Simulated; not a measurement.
## Si_C in SiC (F-43m): charge-transition levels and formation energies

Aim: at which Fermi levels does Si_C in SiC (F-43m) change its charge? The model is a cell of 54 host atoms with 1 C taken out and 1 Si put in.

Calculated with an electronic-structure code; place-levels on r2SCAN runs: charge-transition levels and formation energies with image-charge correction and potential alignment at the atomic sites; PAW set soft_1.

**What experiment says.**

“Insight into the structural, elastic and electronic properties of a new orthorhombic 6O-SiC polytype” (2020, pmc:7200658) quotes from earlier work for SiC, cubic 3C zincblende (literature value): band gap (indirect gap) 2.4 eV [literature value; measurement temperature and method not stated].

This is a report of a sequence of runs, with most program output left out.

### 1. Set-up

The cell holds 54 atoms: 28 Si and 26 C. Cell: a = 9.242 Å, b = 9.242 Å, c = 9.242 Å, α = 60.0°, β = 60.0°, γ = 60.0°. It derives from SiC (space group F-43m). Nearest the centre at fractional (0.417, 0.417, 0.417): Si28 at 0.00 Å, Si29 at 1.89 Å, Si33 at 1.89 Å, Si45 at 1.89 Å, Si27 at 1.89 Å, C46 at 3.08 Å, C34 at 3.08 Å, C16 at 3.08 Å.

Known beforehand: the electronic dielectric constant, 7.06, and the static one, 10.43, computed on the host (DFPT, PBEsol, on the r2SCAN cell), and a cell off the functional's own equilibrium shifts the ionic part.

The cell's shortest repeat is 9.2 Å.

### 2. What was run first

A transition level is the Fermi level at which two charge states cost the same, so each charge needs its own total energy, at its own relaxed structure.

Each atom starts 0.05 Å or so off its site in a random direction: a symmetric start keeps its symmetry, and would miss off-centre moves and Jahn–Teller distortions. Forces are taken on a 2×2×2 shifted mesh. The cell holds 2 electrons more than the neutral one, with a uniform background that keeps it neutral on the whole.

The sampling was tested on the host first: at the k-points planned (1x1x1 shifted 0.25 0.25 0.25) its energy lies 0.119 eV an atom from the dense-mesh value, so the final energies take a denser sampling.

One state's input; the others differ in charge, spin, start and seed, and in occupations where the table says so.

qm2.relax/input.yaml

```yaml
crystal:
  lattice:
    - [0.0, 6.53488873, 6.53488873]
    - [6.53488873, 0.0, 6.53488873]
    - [6.53488873, 6.53488873, 0.0]
  atoms:
    - { symbol: Si, position: [0.0, 0.0, 0.0] }
    - { symbol: C, position: [0.08333333, 0.08333333, 0.08333333] }
[... 7 atom lines left out ...]
    - { symbol: C, position: [0.08333333, 0.41666667, 0.41666667] }
[... 1 atom line left out ...]
    - { symbol: C, position: [0.08333333, 0.41666667, 0.75] }
[... 3 atom lines left out ...]
    - { symbol: C, position: [0.08333333, 0.75, 0.41666667] }
[... 5 atom lines left out ...]
    - { symbol: C, position: [0.41666667, 0.08333333, 0.41666667] }
[... 1 atom line left out ...]
    - { symbol: C, position: [0.41666667, 0.08333333, 0.75] }
[... 1 atom line left out ...]
    - { symbol: C, position: [0.41666667, 0.41666667, 0.08333333] }
    - { symbol: Si, position: [0.33333333, 0.33333333, 0.33333333] }
    - { symbol: Si, position: [0.41666667, 0.41666667, 0.41666667] }
    - { symbol: Si, position: [0.33333333, 0.33333333, 0.66666667] }
    - { symbol: C, position: [0.41666667, 0.41666667, 0.75] }
[... 1 atom line left out ...]
    - { symbol: C, position: [0.41666667, 0.75, 0.08333333] }
    - { symbol: Si, position: [0.33333333, 0.66666667, 0.33333333] }
    - { symbol: C, position: [0.41666667, 0.75, 0.41666667] }
    - { symbol: Si, position: [0.33333333, 0.66666667, 0.66666667] }
[... 4 atom lines left out ...]
    - { symbol: C, position: [0.75, 0.08333333, 0.41666667] }
[... 3 atom lines left out ...]
    - { symbol: C, position: [0.75, 0.41666667, 0.08333333] }
    - { symbol: Si, position: [0.66666667, 0.33333333, 0.33333333] }
    - { symbol: C, position: [0.75, 0.41666667, 0.41666667] }
    - { symbol: Si, position: [0.66666667, 0.33333333, 0.66666667] }
[... 3 atom lines left out ...]
    - { symbol: Si, position: [0.66666667, 0.66666667, 0.33333333] }
[... 2 atom lines left out ...]
    - { symbol: C, position: [0.75, 0.75, 0.75] }
  host:
    repeats: [3, 3, 3]
    atoms:
      - { symbol: Si, position: [0.0, 0.0, 0.0] }
      - { symbol: C, position: [0.25, 0.25, 0.25] }
total_charge: -2
basis:
  ecutwfc: 500
  xc_grid: 2
hamiltonian:
  xc: r2scan
  pseudopotentials: { kind: paw, paw: { folder: soft_1 } }
kpoints:
  mp_grid: { grid: [2, 2, 2], shift: [0.5, 0.5, 0.5] }
scf:
  occupations: { method: fixed }
  max_iter: 100
output:
  forces: true
  charged_corrections:
    epsilon: 7.06
    static_epsilon: 10.43
    defect_position: [0.416667, 0.416667, 0.416667]
relax:
  f_tol: 0.02
  max_steps: 80
  random_displacement: { amplitude: 0.05, seed: 5663 }
checkpoint:
  write: "../qm2.relax.run"
  compress: false
  write_wavefunctions: true
  write_every: 100000
```

Started as:

```
$ dft run input.yaml --threads 4 --pin off --max-ram 7536MiB --backend cpu --events-out ev --progress --plain --runs-dir out
```

The run of this state that the levels use, under r2SCAN:

qm2.point/input.yaml

```yaml
crystal:
  checkpoint: "../qm2.relax.run"
  host: checkpoint
total_charge: -2
basis:
  ecutwfc: 500
  xc_grid: 2
hamiltonian:
  xc: r2scan
  pseudopotentials: { kind: paw, paw: { folder: soft_1 } }
kpoints:
  mp_grid: { grid: [2, 2, 2], shift: [0.5, 0.5, 0.5] }
scf:
  occupations: { method: fixed }
  max_iter: 100
output:
  forces: true
  eigenvalues: true
  charged_corrections:
    epsilon: 7.06
    static_epsilon: 10.43
    defect_position: [0.416667, 0.416667, 0.416667]
  eigenstates: { localisation: true }
  populations: true
  band_densities: [{ bands: [v1, v1] }, { bands: [c1, c1] }]
  write_density: true
  write_potential: true
  volumetric_format: npy
  elf: true
checkpoint:
  read: "../qm2.relax.run"
  write: "../qm2.point.run"
  compress: false
  write_wavefunctions: false
  write_every: 100000
```

Relaxations under r2SCAN at a 2×2×2 shifted mesh; times on 4 threads of Arm Neoverse V1, shared host:

```csv
charge,moment (μB),occupations,outcome,steps,largest displacement against the far atoms (Å),time
−2,0,fixed,converged,7,0.26,2.8 min
−1,1,fixed,converged,6,0.25,6.4 min
0,0,fixed,converged,5,0.24,2.1 min
+1,1,fixed,converged,6,0.27,7.2 min
+2,0,fixed,converged,11,0.30,4.3 min
−2,2,fixed,converged,8,0.28,8 min
+2,2,fixed,converged,6,0.30,6.4 min
```

Single points under r2SCAN at a 2×2×2 shifted mesh; times on 4 threads of Arm Neoverse V1, shared host:

```csv
charge,moment (μB),occupations,outcome,time
−2,0,fixed,converged,25 s
−1,1,fixed,converged,71 s
0,0,fixed,converged,24 s
+1,1,fixed,converged,50 s
+2,0,fixed,converged,22 s
−2,2,fixed,converged,58 s
+2,2,fixed,converged,51 s
```

Distances (Å) from Si28 to the nearest atoms after relaxation with r2SCAN:

```csv
charge,moment (μB),1.,2.,3.,4.,5.,6.
−2,0,Si 2.13,Si 2.13,Si 2.13,Si 2.14,C 3.12,C 3.12
−2,2,Si 2.13,Si 2.13,Si 2.13,Si 2.14,C 3.11,C 3.12
−1,1,Si 2.13,Si 2.13,Si 2.13,Si 2.13,C 3.13,C 3.13
0,0,Si 2.12,Si 2.12,Si 2.12,Si 2.12,C 3.13,C 3.13
+1,1,Si 2.13,Si 2.15,Si 2.16,Si 2.17,C 3.11,C 3.11
+2,0,Si 2.13,Si 2.18,Si 2.18,Si 2.22,C 3.09,C 3.09
+2,2,Si 2.18,Si 2.18,Si 2.18,Si 2.19,C 3.12,C 3.12
```

### 3. Placing the levels, r2SCAN

A charged cell interacts with its images and the background, and its potential has another zero than the host's. place-levels removes the first by a point-charge model, screened by the static dielectric constant since the ions have relaxed around the charge, and the second by comparing potentials at atoms far from the defect.

The host is a run of the defect-free crystal in the same cutoffs, grids and k-points, so that basis and sampling errors cancel in part in the differences. The host is run in a cell of 2 atoms on a matching mesh. Its band edges are searched through the zone by a band path, so the gap is smaller than, or equal to, that on the mesh. Chemical potentials are energies per atom of C (diamond) and Si (diamond), run with the same functional and cutoff. Carbon is taken as diamond, which semilocal functionals can put about 0.1 eV an atom over graphite.

levels.point.yaml

```yaml
host:
  run: host.point.run
states: [qm2.point.run, qm1_M1.point.run, q0.point.run, qp1_M1.point.run, qp2.point.run, qm2_M2.point.run, qp2_M2.point.run]
geometry_from:
  qm2.point.run: qm2.relax.run
  qm1_M1.point.run: qm1_M1.relax.run
  q0.point.run: q0.relax.run
  qp1_M1.point.run: qp1_M1.relax.run
  qp2.point.run: qp2.relax.run
  qm2_M2.point.run: qm2_M2.relax.run
  qp2_M2.point.run: qp2_M2.relax.run
  host.point.run: host.relax.run
chemical_potentials:
  C:
    energy: -251.553391
    dataset: "<sha256 of the dataset>"
  Si:
    energy: -639.06578
    dataset: <sha256 of the dataset>
epsilon: 7.06
static_epsilon: 10.43
vertical:
  - { from: qm2.point.run, to: qm2.point_neutral.run }
  - { from: qm1_M1.point.run, to: qm1_M1.point_neutral.run }
  - { from: qp1_M1.point.run, to: qp1_M1.point_neutral.run }
  - { from: qp2.point.run, to: qp2.point_neutral.run }
  - { from: qm2_M2.point.run, to: qm2_M2.point_neutral.run }
  - { from: qp2_M2.point.run, to: qp2_M2.point_neutral.run }
```

Started as:

```
$ dft place-levels levels.point.yaml -- --threads 4 --pin off --max-ram 7536MiB
```

The job ended after 0.88 s (4 threads of Arm Neoverse V1, shared host).

Under r2SCAN the gap is 1.71 eV, (+2/+1) -0.08 (outside the gap) (with band filling), (+1/0) 0.32, (0/−1) 1.77 (outside the gap) (with band filling), (−1/−2) 1.75 (outside the gap) (with band filling) eV.

Levels between the charges placed, in eV above the valence top:

```csv
,gap (eV),(+2/+1),(+1/0),(0/−1),(−1/−2)
r2SCAN,1.71,-0.08,0.32,1.77,1.75
```

Corrections by state:

```csv
charge,moment (μB),image terms and alignment (eV),band filling (eV),ε used,"over the lowest of its charge, as the program ranks them, band filling apart (eV)"
+2,2.0,1.035,-0.123,10.43,0.000
+1,1.0,0.338,-,10.43,0.000
0,0.0,0.000,-,-,0.000
−1,1.0,0.023,-0.631,10.43,0.000
−2,0.0,0.400,-1.649,10.43,0.000
+2,0.0,1.011,-,10.43,0.020
−2,2.0,0.385,-,10.43,0.809
```

The charged structures listed were also run neutral, and place-levels reads from each pair, by the potential or the spins, how wide the charge is by which they differ; that can be the carrier of either run.

```csv
charge,rms radius (Å),spread where it is widest against the cell (Å),wide from (Å),reading
+2,2.1,1.23,1.31,narrow
+1,2.5,1.63,1.31,wide
−1,5.2,3.00,1.31,wide
−2,5.2,3.01,1.31,wide
```

The neutral runs of these pairs need not share the spin of the lowest neutral state, and very wide values only mean spread over the cell.

From the program's caveats on the states, each cut to its opening words:

- charge +2 (2 μB): it parts from the run that its charge is read beside by 2 carriers, of which the mean alone is read, by its potential at epsilon 7.06, taken for that of held [...]
- charge +2 (2 μB): a band-filling correction moves a carrier to the host's band edge, which changes its energy by -0.123 eV
- charge +2 (2 μB): its alignment with the host at atomic sites is doubtful: the mean over the far sites moves by -0.1184 eV from their farther parts to their nearer, more than [...]
- charge +2 (2 μB), +1 (1 μB), −1 (1 μB), −2 (2 μB): flagged: stability check not made
- charge +1 (1 μB): it parts from the run at its places by a charge that spreads by about 1.6 Å along one vector (1.3 Å or more is wide), by its potential at epsilon 7.06, taken [...]
- charge +1 (1 μB), +2, −2 (2 μB): filled levels lie above empty ones at the fixed electron count
- charge 0: its alignment with the host at atomic sites is doubtful: the mean over the far sites moves by +0.1538 eV from their farther parts to their nearer, more than [...]
- charge −1 (1 μB), −2: it parts from the run at its places by a charge that spreads by about 3 Å along one vector (1.3 Å or more is wide), by its potential at epsilon 7.06, taken for [...]
- charge −1 (1 μB): a band-filling correction moves a carrier to the host's band edge, which changes its energy by -0.631 eV
- charge −1 (1 μB): its alignment with the host at atomic sites is doubtful: the mean over the far sites moves by +0.1261 eV from their farther parts to their nearer, more than [...]
- charge −2: a band-filling correction moves a carrier to the host's band edge, which changes its energy by -1.649 eV
- charge −2: its alignment with the host at atomic sites is doubtful: the mean over the far sites moves by +0.0983 eV from their farther parts to their nearer, more than [...]
- charge +2: it parts from the run at its places by a charge that spreads by about 1.8 Å along one vector (1.3 Å or more is wide), by its potential at epsilon 7.06, taken [...]
- charge +2: its alignment with the host at atomic sites is doubtful: the mean over the far sites moves by -0.0917 eV from their farther parts to their nearer, more than [...]

Chemical potentials of the elements' reference phases, run alike. Formation energies (elemental references), with the Fermi level at the valence top and at the conduction bottom (gap 1.71 eV):

```csv
charge,at valence top (eV),at conduction bottom (eV),correction included (eV)
+2,4.67,8.09,0.91
+1,4.60,6.31,0.34
0,4.91,4.91,0.00
−1,6.68,4.97,-0.61
−2,8.43,5.01,-1.25
```

(Fermi level (eV), lowest formation energy (eV)): (0.00, 4.60), (0.16, 4.75), (0.31, 4.91), (0.47, 4.91), (0.62, 4.91), (0.78, 4.91), (0.93, 4.91), (1.09, 4.91), (1.24, 4.91), (1.40, 4.91), (1.55, 4.91), (1.71, 4.91)

### 4. place-levels, PBEsol

PBEsol on the same structure is run to see how far the result rests on the functional, though not on the errors that semilocal functionals share.

qm2.pbesol/input.yaml

```yaml
crystal:
  checkpoint: "../qm2.relax.run"
  host: checkpoint
total_charge: -2
basis:
  ecutwfc: 420
  xc_grid: 2
hamiltonian:
  xc: pbesol
  pseudopotentials: { kind: paw, paw: { folder: soft_1 }, xc_functional: pbe }
kpoints:
  mp_grid: { grid: [2, 2, 2], shift: [0.5, 0.5, 0.5] }
scf:
  occupations: { method: fermi_dirac, width: 0.01 }
  max_iter: 100
output:
  forces: true
  eigenvalues: true
  charged_corrections:
    epsilon: 7.06
    static_epsilon: 10.43
    defect_position: [0.416667, 0.416667, 0.416667]
checkpoint:
  write: "../qm2.pbesol.run"
  compress: false
  write_wavefunctions: false
  write_every: 100000
```

Wall time 22 s (4 threads); peak memory 1.8 GiB; 85 s of CPU time.

levels.pbesol.yaml

```yaml
host:
  run: host.pbesol.run
  levels_from: { run: edges.pbesol.run }
states: [qm2.pbesol.run, qm1_M1.pbesol.run, q0.pbesol.run, qp1_M1.pbesol.run, qp2.pbesol.run, qm2_M2.pbesol.run, qp2_M2.pbesol.run]
geometry_from:
  qm2.pbesol.run: qm2.relax.run
  qm1_M1.pbesol.run: qm1_M1.relax.run
  q0.pbesol.run: q0.relax.run
  qp1_M1.pbesol.run: qp1_M1.relax.run
  qp2.pbesol.run: qp2.relax.run
  qm2_M2.pbesol.run: qm2_M2.relax.run
  qp2_M2.pbesol.run: qp2_M2.relax.run
  host.pbesol.run: host.relax.run
chemical_potentials:
  C:
    energy: -246.668769
    dataset: "<sha256 of the dataset>"
  Si:
    energy: -621.49341
    dataset: <sha256 of the dataset>
```

Started as:

```
$ dft place-levels levels.pbesol.yaml -- --threads 4 --pin off --max-ram 7536MiB
```

It took 0.49 s on 4 threads.

Under PBEsol the gap is 1.24 eV, (+2/+1) 0.00 (with band filling), (+1/0) 0.32, (0/−1) 1.28 (outside the gap) (with band filling), (−1/−2) 1.26 (outside the gap) (with band filling) eV; the stage before (r2SCAN) gave a gap of 1.71 eV and levels within 0.49 eV of these.

### 5. What a wrong or other choice does

The levels are placed again with one choice changed, to see how much they rest on it.

levels.try0.yaml is levels.point.yaml with these lines changed:

```diff
-epsilon: 7.06
-static_epsilon: 10.43
+epsilon: 500.0
+static_epsilon: 500.0
```

Started as:

```
$ dft place-levels levels.try0.yaml -- --threads 4 --pin off --max-ram 7536MiB
```

It took 0.84 s on 4 threads of Arm Neoverse V1, shared host.

The change: a very large dielectric constant, which removes the point-charge term and changes the alignment.

Levels in eV above the valence top; the changed ones are not the defect's:

```csv
,gap (eV),(+2/+1),(+1/0),(0/−1),(−1/−2)
changed,1.71,0.28,0.47,1.77,1.75
as set up,1.71,-0.08,0.32,1.77,1.75
```

The largest shift is 0.35 eV, band-filling terms included.

### 6. Side by side

Levels between neighbouring charges, in eV above each run's own valence top:

```csv
,gap (eV),(+2/+1),(+1/0),(0/−1),(−1/−2),CPU time a state at this stage (restarts are quicker than cold starts)
"r2SCAN, 2×2×2 shifted mesh",1.71,-0.08,0.32,1.77,1.75,2.8 min
"PBEsol on r2SCAN structures, 2×2×2 shifted mesh",1.24,0.00,0.32,1.28,1.26,2.6 min
```

### 7. Results

| Quantity | Value |
| --- | --- |
| gap of the host | 1.71 eV (r2SCAN) |
| level (plus 2/plus 1) | 0.08 eV below the valence top (-0.20 eV above the valence top without the band-filling term) |
| level (plus 1/0) | 0.32 eV above the valence top |
| level (0/minus 1) | 1.77 eV above the valence top, past the conduction bottom, not a change between lowest states (2.40 eV above the valence top without the band-filling term) |
| level (minus 1/minus 2) | 1.75 eV above the valence top, past the conduction bottom, not a change between lowest states (2.77 eV above the valence top without the band-filling term) |
| lowest of the charges placed, just above the valence top (0.02 eV) | +1 |
| lowest of the charges placed, just below the conduction bottom (0.02 eV) | 0 |
| lowest formation energy at mid-gap of the charges run, elemental references | 4.91 eV |

Of the charges placed (−2, −1, 0, +1 and +2), the lowest changes at 0.32 eV (+1/0) above the valence top, in a gap of 1.71 eV. (+1/0) lies nearer to a band edge than the share of the finite-size correction in it (0.34 eV), and that correction holds for a localised charge alone. States placed: +2 at 2 μB and 0 μB; +1 at 1 μB; 0 at 0 μB; −1 at 1 μB; −2 at 0 μB and 2 μB. Other spin states or structures, where not listed, weren't placed. The program finds carriers beyond a band edge of the host and adds a band-filling term at charge −2 (-1.65 eV), −1 (-0.63 eV) and +2 (-0.12 eV); steps to such a charge show no bound level, and a defect level inside a band would be read the same way. The program doubts the alignment of potentials for at least one state, a sign that the cell is small. What this leaves open: r2SCAN makes the gap too small and tends to spread out bound carriers.

Computed beside measured:

```
                             quantity  measured           PBEsol           r2SCAN
band gap (least gap of the host) (eV)       2.4  1.24 (-1.16 eV)  1.71 (-0.69 eV)
```

Measured values from pmc:7200658 (2020).

Verdict: For the band gap, of the levels listed nearest comes r2SCAN (-0.69 eV, a clear miss) and farthest PBEsol (-1.16 eV, a clear miss). Local and semilocal functionals usually give gaps below the measured ones. Zero-point and thermal motion shift the measured gap.

[Logs are printed without paths, hosts, clocks, repeated set-up lines and the standing remarks that a program may print on its own settings, such as how far it seeks lower states.]

[Hosts, paths, dates, database ids (printed as entryN), source tags and the programs' standing remarks are cut or masked in the printed files.]

[Where a table of states has a column of steps, it counts the stored structures, which are thinned; the runs took as many ionic steps or more.]

[A defect's name tells the site on which it was built; relaxed atoms can leave that site.]

[For some hosts the program warned that the k-mesh of the response run may be too coarse for force constants and the static dielectric constant; such warnings are not shown here.]
